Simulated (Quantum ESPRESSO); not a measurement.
**Near-edge structure at the P K edge of PIr2 (Fm-3m)**

Aim: the near-edge shape at the P K edge of PIr2 (Fm-3m), and what the core hole does to it.

Main program and level: Quantum ESPRESSO 7.5; X-ray absorption near-edge structure, plane-wave PAW PBEsol, one-electron final states by a Lanczos continued fraction, without spin-orbit coupling.

Report form: the programs' logs are mostly left out.

The database entry behind the starting cell differs from later determinations by our own check (0.1 to 0.3 % short, probably kX units), so it need not match the best structure at ambient conditions.

**1. The starting structure**

The structure is cubic, space group Fm-3m (No. 225). The conventional cell has a = 5.535 Å, b = 5.535 Å, c = 5.535 Å, α = 90.00°, β = 90.00°, γ = 90.00°. Nearest to Ir lie 4 P at 2.40 Å. Nearest to P lie 8 Ir at 2.40 Å. Farther neighbours are not listed.

**2. Ground state of the crystal**

The ground state comes first: it tells whether the system has a gap, which decides how the excited electron is treated.

The PAW data sets are made with ld1.x, with reconstruction data.

scf.in

```
&control
   calculation='scf', prefix='x', pseudo_dir='../pp', outdir='tmp', tprnfor=.true.
/
&system
   ibrav=0, nat=3, ntyp=2, nbnd=16
   ecutwfc=40, ecutrho=340
   occupations='smearing', smearing='mv', degauss=0.015
/
&electrons
   conv_thr=3.0e-08, electron_maxstep=120
   mixing_beta=0.5
/
ATOMIC_SPECIES
Ir 1.0 Ir.pbesol-n-kjpaw.UPF
P3 1.0 P.pbesol-nl-kjpaw.UPF
CELL_PARAMETERS angstrom
  0.00000000 2.76750000 2.76750000
  2.76750000 0.00000000 2.76750000
  2.76750000 2.76750000 0.00000000
ATOMIC_POSITIONS crystal
Ir   0.75000000 0.75000000 0.75000000
Ir   0.25000000 0.25000000 0.25000000
P3   0.00000000 0.00000000 0.00000000
K_POINTS automatic
8 8 8 0 0 0
```

Launch:

```sh
$ OMP_NUM_THREADS=1 mpirun --oversubscribe --bind-to none -np 4 pw.x -nk 4 -in scf.in > scf.out
```

Elapsed: 7.8 s, on 4 MPI ranks of Arm Neoverse V1, shared host; peak memory 0.09 GiB; 31 s of CPU time.

Absorbing atoms carry a label of their own (element plus a letter or digit), as the spectrum program needs them as separate species.

The mesh shows no gap, so the system is treated as a metal and the core electron is put at the Fermi level (neutral cell).

**3. Spectrum without a core hole, P atom 3**

This cheap baseline ignores the attraction of the hole: it shows the absorber's empty states as they are in the ground state.

The absorber has 8 Ir at 2.40 Å (cubic, site symmetry m-3m).

xspectra.in

```
&input_xspectra
   calculation='xanes_dipole', edge='K'
   prefix='x', outdir='tmp', xiabs=2, xe0=16.33
   xonly_plot=.false., x_save_file='xanes.sav'
   xniter=3000, xcheck_conv=20, xerror=0.005
   xcoordcrys=.false., xepsilon(1)=1, xepsilon(2)=0, xepsilon(3)=0
/
&plot
   xnepoint=413, xemin=-10, xemax=45, terminator=.true., cut_occ_states=.true.
   xgamma=0.4
/
&pseudos
   filecore='../P.wfc'
/
&cut_occ
   cut_desmooth=0.1, cut_stepl=0.05, cut_stepu=0.05, cut_ierror=1e-5
/
9 9 9 0 0 0
```

Launch:

```sh
$ OMP_NUM_THREADS=1 mpirun --oversubscribe --bind-to none -np 4 xspectra.x -nk 4 -in xspectra.in > xspectra.out
```

The job ended after 31 s (4 MPI ranks; peak memory 0.1 GiB).

The P K spectrum, P atom 3, no core hole (energy from the energy zero of the input (xe0, at the border of filled and empty states); intensity scaled to a mean of 1 over the first 20 eV; the points at xe0, where the cut of filled states can leave a spike, are interpolated):

```tsv
E (eV)	intensity
-2.0	0.04
-1.4	0.06
-0.8	0.08
-0.2	0.13
0.4	0.22
1.0	0.34
1.6	0.75
2.2	1.23
2.8	1.22
3.4	1.25
4.0	1.54
4.6	1.19
5.2	0.87
5.8	0.95
6.4	1.04
7.0	1.44
7.6	1.68
8.2	1.92
8.8	1.82
9.4	1.23
10.0	0.74
10.6	0.85
11.2	1.17
11.8	0.90
12.4	0.77
13.0	0.81
13.6	0.97
14.2	0.96
14.8	0.94
15.4	0.84
16.0	0.75
16.6	0.90
17.2	0.94
17.8	1.03
18.4	0.80
19.0	0.64
19.6	0.63
20.2	0.63
20.8	0.73
21.4	0.67
22.0	0.46
22.6	0.42
23.2	0.40
23.8	0.51
24.4	0.58
25.0	0.43
25.6	0.50
26.2	0.49
26.8	0.70
27.4	0.73
28.0	0.64
28.6	0.66
29.2	0.67
29.8	0.81
30.4	0.95
31.0	1.16
31.6	1.07
```

Main maxima below 24 eV (height): 2.3 eV (1.24), 3.9 eV (1.58), 8.4 eV (2.06), 11.2 eV (1.18), 13.9 eV (1.04) and 17.6 eV (1.05). A K edge sees empty p states on the absorber.

**4. Another broadening**

The final state's lifetime shortens with energy, so measured features broaden above the edge; the saved Lanczos coefficients are redrawn with a width that grows.

xspectra_plot.in

```
&input_xspectra
   calculation='xanes_dipole', edge='K'
   prefix='x', outdir='tmp', xiabs=2, xe0=16.33
   xonly_plot=.true., x_save_file='xanes.sav'
   xniter=3000, xcheck_conv=20, xerror=0.005
   xcoordcrys=.false., xepsilon(1)=1, xepsilon(2)=0, xepsilon(3)=0
/
&plot
   xnepoint=413, xemin=-10, xemax=45, terminator=.true., cut_occ_states=.true.
   gamma_mode='variable', gamma_energy(1)=4, gamma_energy(2)=25, gamma_value(1)=0.3, gamma_value(2)=2.5
/
&pseudos
   filecore='../P.wfc'
/
&cut_occ
   cut_desmooth=0.1, cut_stepl=0.05, cut_stepu=0.05, cut_ierror=1e-5
/
9 9 9 0 0 0
```

Launch:

```sh
$ OMP_NUM_THREADS=1 xspectra.x -in xspectra_plot.in > xspectra_plot.out
```

Wall time 6.4 s (1 MPI rank); peak memory 0.08 GiB.

With a Lorentzian half width 0.3 eV up to 4 eV, rising linearly to 2.5 eV at 25 eV, the maxima are 2.1 eV (1.34), 2.9 eV (1.30), 3.9 eV (1.78), 8.3 eV (1.71) and 11.1 eV (1.00).

**5. Reference energy of the supercell**

The photon energy needs a difference of total energies, so the cell and mesh of the coming hole run are first run without a hole.

scf.in

```
&control
   calculation='scf', prefix='x', pseudo_dir='../pp', outdir='tmp', tprnfor=.true.
/
&system
   ibrav=0, nat=12, ntyp=2, nbnd=57
   ecutwfc=40, ecutrho=340
   occupations='smearing', smearing='mv', degauss=0.015
/
&electrons
   conv_thr=1.2e-07, electron_maxstep=120
   mixing_beta=0.5
/
ATOMIC_SPECIES
Ir 1.0 Ir.pbesol-n-kjpaw.UPF
P 1.0 P.pbesol-nl-kjpaw.UPF
CELL_PARAMETERS angstrom
  0.00000000 -5.53500000 0.00000000
  -5.53500000 0.00000000 0.00000000
  0.00000000 0.00000000 -5.53500000
ATOMIC_POSITIONS crystal
Ir   0.25000000 0.25000000 0.25000000
Ir   0.75000000 0.25000000 0.75000000
Ir   0.25000000 0.75000000 0.75000000
Ir   0.75000000 0.75000000 0.25000000
Ir   0.75000000 0.75000000 0.75000000
Ir   0.25000000 0.75000000 0.25000000
Ir   0.75000000 0.25000000 0.25000000
Ir   0.25000000 0.25000000 0.75000000
P    0.00000000 0.00000000 0.00000000
P    0.50000000 0.00000000 0.50000000
P    0.00000000 0.50000000 0.50000000
P    0.50000000 0.50000000 0.00000000
K_POINTS automatic
5 5 5 0 0 0
```

Launch:

```sh
$ OMP_NUM_THREADS=1 mpirun --oversubscribe --bind-to none -np 4 pw.x -nk 4 -in scf.in > scf.out
```

Wall time 53 s (4 MPI ranks); peak memory 0.24 GiB.

Reference energy: -3917060.106 eV with the cores included.

**6. The atom with a core hole**

The final state has one core electron fewer, so a PAW data set is made for an atom with that hole.

P.pbesol-nl-kjpaw-1sch.ld1.in

```
&input
   title='P', zed=15., rel=1, iswitch=3, dft='PBESOL',
   config='1s1 2s2 2p6 3s2 3p4 3d-1'
/
&inputp
   file_pseudopw='P.pbesol-nl-kjpaw-1sch.UPF', author='',
   lpaw=.true.,
   pseudotype=3,
   lloc=2,
   which_augfun='PSQ',
   rmatch_augfun_nc=.true.,
   nlcc=.true.,
   new_core_ps=.true.,
   rcore=1.5,
   tm=.true.,
   zval=6,
   lgipaw_reconstruction=.true., use_paw_as_gipaw=.true.
/
5
3S  1  0  2.00  0.00  1.50  1.80  0.0
3S  1  0  0.00  6.00  1.50  1.80  0.0
3P  2  1  4.00  0.00  1.50  1.80  0.0
3P  2  1  0.00  3.00  1.50  1.80  0.0
3D  3  2  0.00  1.50  1.70  1.70  0.0
```

Launch:

```sh
$ ld1.x < P.pbesol-nl-kjpaw-1sch.ld1.in > P.pbesol-nl-kjpaw-1sch.ld1.out
```

The job ended after 0.74 s (1 MPI rank; peak memory 0.12 GiB).

Removing the core electron and adding it to the valence shell costs the free atom 2150.4 eV.

**7. Supercell with XCH, P atom 3**

The holes are 5.5 Å apart. The excited electron is kept in the cell, where it fills the lowest empty states and screens the hole.

Changes to scf.in since step 5:

```diff
@@ -4,3 +4,3 @@
 &system
-   ibrav=0, nat=12, ntyp=2, nbnd=57
+   ibrav=0, nat=12, ntyp=3, nbnd=58
    ecutwfc=40, ecutrho=340
@@ -14,2 +14,3 @@
 Ir 1.0 Ir.pbesol-n-kjpaw.UPF
+P0 1.0 P.pbesol-nl-kjpaw-1sch.UPF
 P 1.0 P.pbesol-nl-kjpaw.UPF
@@ -28,3 +29,3 @@
 Ir   0.25000000 0.25000000 0.75000000
-P    0.00000000 0.00000000 0.00000000
+P0   0.00000000 0.00000000 0.00000000
 P    0.50000000 0.00000000 0.50000000
```

Launch:

```sh
$ OMP_NUM_THREADS=1 mpirun --oversubscribe --bind-to none -np 4 pw.x -nk 4 -in scf.in > scf.out
```

Run time: 44 s. Hardware: 4 MPI ranks; peak memory 0.24 GiB.

Energy with the hole: -3914906.328 eV, cores included.

**8. Spectrum with XCH, P atom 3**

The Lanczos recursion gives the spectrum without computing empty bands; each polarisation needs a run of its own on the full k mesh. xe0 is set between filled and empty states, and states below it are cut, here at the Fermi level, which holds the excited electron. The file of filecore holds the core orbital, taken from the hole-free data set.

Changes to xspectra.in since step 3:

```diff
@@ -2,3 +2,3 @@
    calculation='xanes_dipole', edge='K'
-   prefix='x', outdir='tmp', xiabs=2, xe0=16.33
+   prefix='x', outdir='tmp', xiabs=2, xe0=16.6161
    xonly_plot=.false., x_save_file='xanes.sav'
@@ -17,2 +17,2 @@
 /
-9 9 9 0 0 0
+6 6 6 0 0 0
```

Launch:

```sh
$ OMP_NUM_THREADS=1 mpirun --oversubscribe --bind-to none -np 4 xspectra.x -nk 4 -in xspectra.in > xspectra.out
```

Wall time 1.9 min (4 MPI ranks); peak memory 0.19 GiB.

The P K spectrum, P atom 3, excited-electron core hole (neutral cell) (energy from the energy zero of the input (xe0, at the border of filled and empty states); intensity scaled to a mean of 1 over the first 20 eV; the points at xe0, where the cut of filled states can leave a spike, are interpolated):

```tsv
E (eV)	intensity
-2.0	0.08
-1.4	0.10
-0.8	0.16
-0.2	0.32
0.4	0.61
1.0	1.39
1.6	2.20
2.2	1.92
2.8	1.77
3.4	1.64
4.0	1.13
4.6	0.95
5.2	1.15
5.8	1.41
6.4	1.55
7.0	1.41
7.6	1.50
8.2	1.33
8.8	0.82
9.4	0.53
10.0	0.64
10.6	0.95
11.2	0.74
11.8	0.62
12.4	0.64
13.0	0.81
13.6	0.74
14.2	0.74
14.8	0.65
15.4	0.65
16.0	0.79
16.6	0.92
17.2	0.80
17.8	0.56
18.4	0.54
19.0	0.52
19.6	0.55
20.2	0.66
20.8	0.60
21.4	0.38
22.0	0.33
22.6	0.41
23.2	0.46
23.8	0.51
24.4	0.53
25.0	0.51
25.6	0.49
26.2	0.64
26.8	0.84
27.4	0.75
28.0	0.68
28.6	0.84
29.2	1.05
29.8	1.03
30.4	1.01
31.0	1.18
31.6	1.06
```

Main maxima below 24 eV (height): 1.6 eV (2.20), 6.4 eV (1.55), 7.8 eV (1.51), 10.6 eV (0.96), 13.0 eV (0.81) and 16.7 eV (0.93). 

The total-energy difference is 2153.78 eV. One term is added: -15.96 eV, since the hole is spin-paired here and a spin-polarised one costs that much less in the free atom (computed apart). The photon energy is then 2137.82 eV. The functional leaves an error in such absolute values: in the free atom PBEsol prices this hole 4.1 eV below PBE (computed apart), and PBE is itself good to a few eV.

**9. Another broadening**

Changes to xspectra_plot.in since step 4:

```diff
@@ -2,3 +2,3 @@
    calculation='xanes_dipole', edge='K'
-   prefix='x', outdir='tmp', xiabs=2, xe0=16.33
+   prefix='x', outdir='tmp', xiabs=2, xe0=16.6161
    xonly_plot=.true., x_save_file='xanes.sav'
@@ -17,2 +17,2 @@
 /
-9 9 9 0 0 0
+6 6 6 0 0 0
```

Launch:

```sh
$ OMP_NUM_THREADS=1 xspectra.x -in xspectra_plot.in > xspectra_plot.out
```

Elapsed: 2.6 s, on 1 MPI rank; peak memory 0.05 GiB.

With a Lorentzian half width 0.3 eV up to 4 eV, rising linearly to 2.5 eV at 25 eV, the maxima are 1.5 eV (2.41), 2.7 eV (1.83), 6.3 eV (1.47) and 10.6 eV (0.79).

**10. Spectrum with XCH, other settings, P atom 3**

Another set-up is tried: limit of Lanczos steps from 3000 to low.

Changes to xspectra.in since step 8:

```diff
@@ -4,3 +4,3 @@
    xonly_plot=.false., x_save_file='xanes.sav'
-   xniter=3000, xcheck_conv=20, xerror=0.005
+   xniter=40, xcheck_conv=20, xerror=0.005
    xcoordcrys=.false., xepsilon(1)=1, xepsilon(2)=0, xepsilon(3)=0
@@ -17,2 +17,2 @@
 /
-6 6 6 0 0 0
+4 4 4 0 0 0
```

Launch:

```sh
$ OMP_NUM_THREADS=1 mpirun --oversubscribe --bind-to none -np 4 xspectra.x -nk 4 -in xspectra.in > xspectra.out
```

Run time: 9.7 s. Hardware: 4 MPI ranks; peak memory 0.19 GiB.

The fault put into the input: too few Lanczos steps.

The first core-hole run, which has the sound setting, is the one that is kept.

**11. Spectrum with XCH, other settings, P atom 3**

A test of how far the spectrum depends on this setting.

Changed against the first core-hole run: k mesh from sound to coarse.

Changes to xspectra.in since step 10:

```diff
@@ -4,3 +4,3 @@
    xonly_plot=.false., x_save_file='xanes.sav'
-   xniter=40, xcheck_conv=20, xerror=0.005
+   xniter=3000, xcheck_conv=20, xerror=0.005
    xcoordcrys=.false., xepsilon(1)=1, xepsilon(2)=0, xepsilon(3)=0
```

It took 35 s on 4 MPI ranks; peak memory 0.19 GiB; 2.3 min of CPU time.

These settings depart from the first run's and aren't meant as converged.

The scaled spectrum changes by 7 % r.m.s. The highest intensity below 16 eV goes from 1.6 eV (2.20) to 1.5 eV (2.17).

```tsv
E (eV)	first run	this run
-2.0	0.08	0.07
-0.5	0.21	0.20
1.0	1.39	1.43
2.5	1.79	1.77
4.0	1.13	1.06
5.5	1.29	1.36
7.0	1.41	1.53
8.5	1.06	1.09
10.0	0.64	0.69
11.5	0.66	0.65
13.0	0.81	0.78
14.5	0.72	0.77
16.0	0.79	0.70
17.5	0.67	0.67
19.0	0.52	0.46
20.5	0.72	0.92
22.0	0.33	0.29
23.5	0.49	0.46
25.0	0.51	0.52
26.5	0.75	0.78
28.0	0.68	0.81
29.5	1.01	1.00
31.0	1.18	1.17
```

**12. Reference energy of the supercell**

The cell and mesh change for the next run, so it gets a reference energy of its own.

scf.in

```
&control
   calculation='scf', prefix='x', pseudo_dir='../pp', outdir='tmp', tprnfor=.true.
/
&system
   ibrav=0, nat=6, ntyp=2, nbnd=28
   ecutwfc=40, ecutrho=340
   occupations='smearing', smearing='mv', degauss=0.015
/
&electrons
   conv_thr=6.0e-08, electron_maxstep=120
   mixing_beta=0.5
/
ATOMIC_SPECIES
Ir 1.0 Ir.pbesol-n-kjpaw.UPF
P 1.0 P.pbesol-nl-kjpaw.UPF
CELL_PARAMETERS angstrom
  0.00000000 -2.76750000 -2.76750000
  0.00000000 -2.76750000 2.76750000
  -5.53500000 0.00000000 0.00000000
ATOMIC_POSITIONS crystal
Ir   0.50000000 0.00000000 0.25000000
Ir   0.00000000 0.50000000 0.75000000
Ir   0.50000000 0.00000000 0.75000000
Ir   0.00000000 0.50000000 0.25000000
P    0.00000000 0.00000000 0.00000000
P    0.50000000 0.50000000 0.50000000
K_POINTS automatic
7 7 5 0 0 0
```

Launch:

```sh
$ OMP_NUM_THREADS=1 mpirun --oversubscribe --bind-to none -np 4 pw.x -nk 4 -in scf.in > scf.out
```

The job ended after 28 s (4 MPI ranks; peak memory 0.13 GiB; 1.9 min of CPU time).

**13. Supercell with XCH, P atom 3**

A smaller cell brings the holes closer; here they are 3.9 Å apart.

Changed against the first core-hole run: supercell atoms from 12 to 6.

Changes to scf.in since step 12:

```diff
@@ -4,3 +4,3 @@
 &system
-   ibrav=0, nat=6, ntyp=2, nbnd=28
+   ibrav=0, nat=6, ntyp=3, nbnd=29
    ecutwfc=40, ecutrho=340
@@ -14,2 +14,3 @@
 Ir 1.0 Ir.pbesol-n-kjpaw.UPF
+P0 1.0 P.pbesol-nl-kjpaw-1sch.UPF
 P 1.0 P.pbesol-nl-kjpaw.UPF
@@ -24,3 +25,3 @@
 Ir   0.00000000 0.50000000 0.25000000
-P    0.00000000 0.00000000 0.00000000
+P0   0.00000000 0.00000000 0.00000000
 P    0.50000000 0.50000000 0.50000000
```

Wall time 23 s (4 MPI ranks); peak memory 0.14 GiB; 94 s of CPU time.

**14. Spectrum with XCH, P atom 3**

Changed against the first core-hole run: supercell atoms from 12 to 6.

Changes to xspectra.in since step 11:

```diff
@@ -2,3 +2,3 @@
    calculation='xanes_dipole', edge='K'
-   prefix='x', outdir='tmp', xiabs=2, xe0=16.6161
+   prefix='x', outdir='tmp', xiabs=2, xe0=16.9223
    xonly_plot=.false., x_save_file='xanes.sav'
@@ -17,2 +17,2 @@
 /
-4 4 4 0 0 0
+8 8 6 0 0 0
```

Launch:

```sh
$ OMP_NUM_THREADS=1 mpirun --oversubscribe --bind-to none -np 4 xspectra.x -nk 4 -in xspectra.in > xspectra.out
```

Wall time 1.7 min (4 MPI ranks); peak memory 0.12 GiB; 6.7 min of CPU time.

These settings depart from the first run's and aren't meant as converged.

The scaled spectrum changes by 19 % r.m.s. A shift of -0.4 eV leaves 8 %. The highest intensity below 16 eV goes from 1.6 eV (2.20) to 1.3 eV (2.07).

```tsv
E (eV)	first run	this run
-2.0	0.08	0.08
-0.5	0.21	0.25
1.0	1.39	1.95
2.5	1.79	1.88
4.0	1.13	0.98
5.5	1.29	1.43
7.0	1.41	1.58
8.5	1.06	0.71
10.0	0.64	0.92
11.5	0.66	0.59
13.0	0.81	0.76
14.5	0.72	0.70
16.0	0.79	0.95
17.5	0.67	0.55
19.0	0.52	0.51
20.5	0.72	0.55
22.0	0.33	0.39
23.5	0.49	0.54
25.0	0.51	0.51
26.5	0.75	0.79
28.0	0.68	0.76
29.5	1.01	0.98
31.0	1.18	1.12
```

**15. Supercell with XCH, P atom 3**

This attempt departs from the first core-hole run: convergence threshold of the field to 0.01.

scf.in

```
&control
   calculation='scf', prefix='x', pseudo_dir='../pp', outdir='tmp', tprnfor=.true.
/
&system
   ibrav=0, nat=12, ntyp=3, nbnd=58
   ecutwfc=40, ecutrho=340
   occupations='smearing', smearing='mv', degauss=0.015
/
&electrons
   conv_thr=1.0e-02, electron_maxstep=120
   mixing_beta=0.5
/
ATOMIC_SPECIES
Ir 1.0 Ir.pbesol-n-kjpaw.UPF
P0 1.0 P.pbesol-nl-kjpaw-1sch.UPF
P 1.0 P.pbesol-nl-kjpaw.UPF
CELL_PARAMETERS angstrom
  0.00000000 -5.53500000 0.00000000
  -5.53500000 0.00000000 0.00000000
  0.00000000 0.00000000 -5.53500000
ATOMIC_POSITIONS crystal
Ir   0.25000000 0.25000000 0.25000000
Ir   0.75000000 0.25000000 0.75000000
Ir   0.25000000 0.75000000 0.75000000
Ir   0.75000000 0.75000000 0.25000000
Ir   0.75000000 0.75000000 0.75000000
Ir   0.25000000 0.75000000 0.25000000
Ir   0.75000000 0.25000000 0.25000000
Ir   0.25000000 0.25000000 0.75000000
P0   0.00000000 0.00000000 0.00000000
P    0.50000000 0.00000000 0.50000000
P    0.00000000 0.50000000 0.50000000
P    0.50000000 0.50000000 0.00000000
K_POINTS automatic
5 5 5 0 0 0
```

Launch:

```sh
$ OMP_NUM_THREADS=1 mpirun --oversubscribe --bind-to none -np 4 pw.x -nk 4 -in scf.in > scf.out
```

Run time: 20 s. Hardware: 4 MPI ranks; peak memory 0.23 GiB; 80 s of CPU time.

The run finished. A setting was moved off its sound value on purpose, so it serves as a test and not as the result.

The fault put into the input: conv_thr is far too loose.

**16. Spectrum with XCH, P atom 3**

Another set-up is tried: convergence threshold of the field to 0.01.

Changes to xspectra.in since step 14:

```diff
@@ -2,3 +2,3 @@
    calculation='xanes_dipole', edge='K'
-   prefix='x', outdir='tmp', xiabs=2, xe0=16.9223
+   prefix='x', outdir='tmp', xiabs=2, xe0=16.5964
    xonly_plot=.false., x_save_file='xanes.sav'
@@ -17,2 +17,2 @@
 /
-8 8 6 0 0 0
+4 4 4 0 0 0
```

Launch:

```sh
$ OMP_NUM_THREADS=1 mpirun --oversubscribe --bind-to none -np 4 xspectra.x -nk 4 -in xspectra.in > xspectra.out
```

It took 34 s on 4 MPI ranks; peak memory 0.19 GiB; 2.3 min of CPU time.

The run finished. A setting was moved off its sound value on purpose, so it serves as a test and not as the result.

The fault put into the input: conv_thr is far too loose.

This run also has another mesh (4×4×4 against 6×6×6), so the 8 % r.m.s. difference can't be laid on the changed setting alone. The highest intensity below 16 eV goes from 1.6 eV (2.20) to 1.6 eV (2.31).

```tsv
E (eV)	first run	this run
-2.0	0.08	0.08
-0.5	0.21	0.20
1.0	1.39	1.45
2.5	1.79	1.82
4.0	1.13	1.09
5.5	1.29	1.38
7.0	1.41	1.47
8.5	1.06	1.04
10.0	0.64	0.65
11.5	0.66	0.65
13.0	0.81	0.76
14.5	0.72	0.75
16.0	0.79	0.70
17.5	0.67	0.68
19.0	0.52	0.48
20.5	0.72	0.88
22.0	0.33	0.29
23.5	0.49	0.49
25.0	0.51	0.50
26.5	0.75	0.75
28.0	0.68	0.86
29.5	1.01	0.97
31.0	1.18	1.25
```

**17. What the core hole does**

Both curves are counted from their own zero, so only the shift of weight within the empty states shows.

```tsv
E (eV)	no hole	XCH
-2.0	0.04	0.08
-1.0	0.07	0.13
0.0	0.16	0.41
1.0	0.34	1.39
2.0	1.17	2.05
3.0	1.23	1.75
4.0	1.54	1.13
5.0	0.93	1.09
6.0	0.97	1.47
7.0	1.44	1.41
8.0	1.76	1.47
9.0	1.57	0.70
10.0	0.74	0.64
11.0	1.14	0.82
12.0	0.81	0.62
13.0	0.81	0.81
14.0	1.03	0.73
15.0	0.95	0.61
16.0	0.75	0.79
17.0	0.87	0.88
18.0	0.96	0.54
19.0	0.64	0.52
20.0	0.64	0.61
21.0	0.75	0.50
22.0	0.46	0.33
23.0	0.40	0.46
24.0	0.55	0.52
25.0	0.43	0.51
26.0	0.48	0.58
27.0	0.72	0.83
28.0	0.64	0.68
29.0	0.67	1.03
30.0	0.86	1.04
31.0	1.16	1.18
32.0	1.02	0.89
```

With each curve scaled to its own mean, the area from −2 to 6 eV with the hole is 8.7 against 5.8, and the centre of weight from −1 to 20 eV moves by -1.5 eV: the hole pulls the absorber's empty states down.

**18. Summary of results**

```json
{"absorber and edge": "P K, atom 3 of the ground-state input (counted from 1)", "surroundings": "8 Ir at 2.40 Å (cubic, site symmetry m-3m)", "highest intensity below 16 eV": "1.6 eV above the zero, height 2.20", "photon energy of the zero, with the added terms": "2137.8 eV (raw 2153.8 eV; PBEsol puts this hole about 4 eV below PBE, itself good to a few eV)"}
```

**Reading.** The P K edge of atom 3, with 8 Ir at 2.40 Å (cubic, site symmetry m-3m), has its highest intensity of the first 16 eV at 1.6 eV above the zero, near 2139 eV in photon energy (PBEsol puts this hole about 4 eV below PBE, itself good to a few eV), 2.2 times the mean level of the first 20 eV (Lorentzian half width 0.4 eV). With each curve scaled to its own mean, the area from −2 to 6 eV with the hole is 8.7 against 5.8, and the centre of weight from −1 to 20 eV moves by -1.5 eV: the hole pulls the absorber's empty states down. A cell with holes 3.9 Å apart changes the curve by 19 % r.m.s. (8 % after the best shift). The holes are only 5.5 Å apart, so the shape is probably not converged with cell size; no larger cell was run here. The structure is a published determination, not relaxed.

[Logs are printed without paths, hosts, clocks, repeated set-up lines and the standing remarks that a program may print on its own settings, such as how far it seeks lower states.]

[Hosts, paths, dates, database ids (printed as entryN), source tags and the programs' standing remarks are cut or masked in the printed files.]

[Lists of maxima count a maximum above −3 eV only where it reaches 4 % of the highest in the window and stands out from its surroundings by 2 % of it (1.5 % where it reaches 55 %); shoulders and weaker maxima are passed over, and of the rest the first, up to two pre-edge ones and the few strongest are named.]
